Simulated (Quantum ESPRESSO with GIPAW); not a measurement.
# Strain and the 19F shielding in BaF2

GIPAW runs (PBEsol, plane-wave PAW from pslibrary 1.0.0 recipes, cutoffs 55 and 330 Ry, one 5×5×3 mesh for all shielding runs; Quantum ESPRESSO with GIPAW, a patched development version; no spin-orbit coupling, no macroscopic shape term) on BaF2, space group P6_3/mmc before straining. The cell below is strained equally along all axes, and the atoms keep their fractional coordinates.

```
Ba F
1.0
     4.45539    0.00000    0.00000
    -2.22770    3.85848    0.00000
     0.00000    0.00000    6.21667
Ba F
2 4
Direct
  0.66667 0.33333 0.75000
  0.33333 0.66667 0.25000
  0.33333 0.66667 0.75000
  0.66667 0.33333 0.25000
  0.00000 0.00000 0.00000
  0.00000 0.00000 0.50000
```

The cell is a computed entry of the Materials Project; it need not be the form that is stable at ambient conditions.

The bonds are those of F(1) (atom 3; bound to Ba5). One row is withheld.

| strain (%) | mean bond (Å) | σ_iso Ba (ppm) | σ_iso F(1) (ppm) | σ_iso F(2) (ppm) | span F(1) (ppm) |
| --- | --- | --- | --- | --- | --- |
| -1.5 | 2.7449 | 5186.92 | 78.36 | 205.82 | 39.2 |
| -1.125 | 2.7554 | 5202.61 | 81.33 | 207.08 | 39.4 |
| -0.75 | 2.7658 | 5218.01 | 84.29 | 208.36 | 39.5 |
| 0 | 2.7867 | 5247.99 | 90.21 | 210.92 | 39.7 |
| +0.375 | 2.7972 | 5262.54 | 93.15 | 212.22 | 39.8 |
| +0.75 | 2.8076 | ? | ? | ? | ? |
| +1.5 | 2.8285 | 5304.65 | 101.93 | 216.15 | 40.1 |

**Task.** Fit σ_iso of F(1) against strain, judge whether a straight line is enough, and predict the withheld row at +0.75 %.

1. With n = 6: Σx = -1.500, Σy = 529.27, Σx² = 6.4688, Σxy = -84.427.

2. Slope b = (nΣxy − ΣxΣy)/(nΣx² − (Σx)²) = 7.86 ppm per %, intercept a = (Σy − bΣx)/n = 90.18 ppm.

3. Residuals (run less line), in the order of the table: -0.03, -0.01, +0.01, +0.03, +0.03, -0.03 ppm. They bend in one sense; the largest is 0.1 % of the range of σ, so a line serves for most purposes and a parabola takes up the rest: σ = 90.21 + 7.858 x − 0.027 x², with residuals of 0.01 ppm or less.

4. At +0.75 % (inside the fitted range) the line gives 96.07 ppm and the parabola 96.08 ppm.

5. The run gives:

| strain (%) | mean bond (Å) | σ_iso Ba (ppm) | σ_iso F(1) (ppm) | σ_iso F(2) (ppm) | span F(1) (ppm) |
| --- | --- | --- | --- | --- | --- |
| +0.75 | 2.8076 | 5276.83 | 96.09 | 213.53 | 39.9 |

Prediction less run: the line misses by -0.02 ppm, the parabola by -0.01 ppm. By the parabola, a strain of +1 % changes σ of F(1) by +7.83 ppm and one of −1 % by -7.89 ppm; the mean slope is +7.86 ppm per %, or 2.8 ppm for 0.01 Å of mean bond length. The shift moves the opposite way, scaled by the slope of a reference line. Over the table σ of Ba goes from 5186.92 to 5304.65 ppm. Over the table σ of F(2) goes from 205.82 to 216.15 ppm. Zero strain is the database's lattice, not this functional's rest cell, and neither cutoff nor mesh was tested for the slopes. The omitted shape term, common to all sites, changes with strain too. This build of gipaw.x prints that it is not audited and that its numbers are no references by themselves.

Wall times in the study that this comes from, which may hold more runs than are used here (PBEsol, BaF2, 6 atoms, k-mesh 5×5×3, cutoff 55 Ry), all on 4 MPI ranks of Arm Neoverse V1, shared host:

| program | run | runs | wall time |
| --- | --- | --- | --- |
| Quantum ESPRESSO's pw.x | SCF | 7 | 19 to 27 s each |
| Quantum ESPRESSO's gipaw.x | NMR shieldings | 7 | 2.1 to 2.9 min each |

Each time is that of one step. Some steps read the files of earlier runs, which need not all be listed here.

[Banner, clock, file and message-heading lines were taken out of the pw.x and gipaw.x logs.]

[Logs are printed without paths, hosts, clocks, repeated set-up lines and the standing remarks that a program may print on its own settings, such as how far it seeks lower states.]

[Hosts, paths, dates, database ids (printed as entryN), source tags and the programs' standing remarks are cut or masked in the printed files.]

[This study's Quantum ESPRESSO runs used a patched development version (8.0dev).]
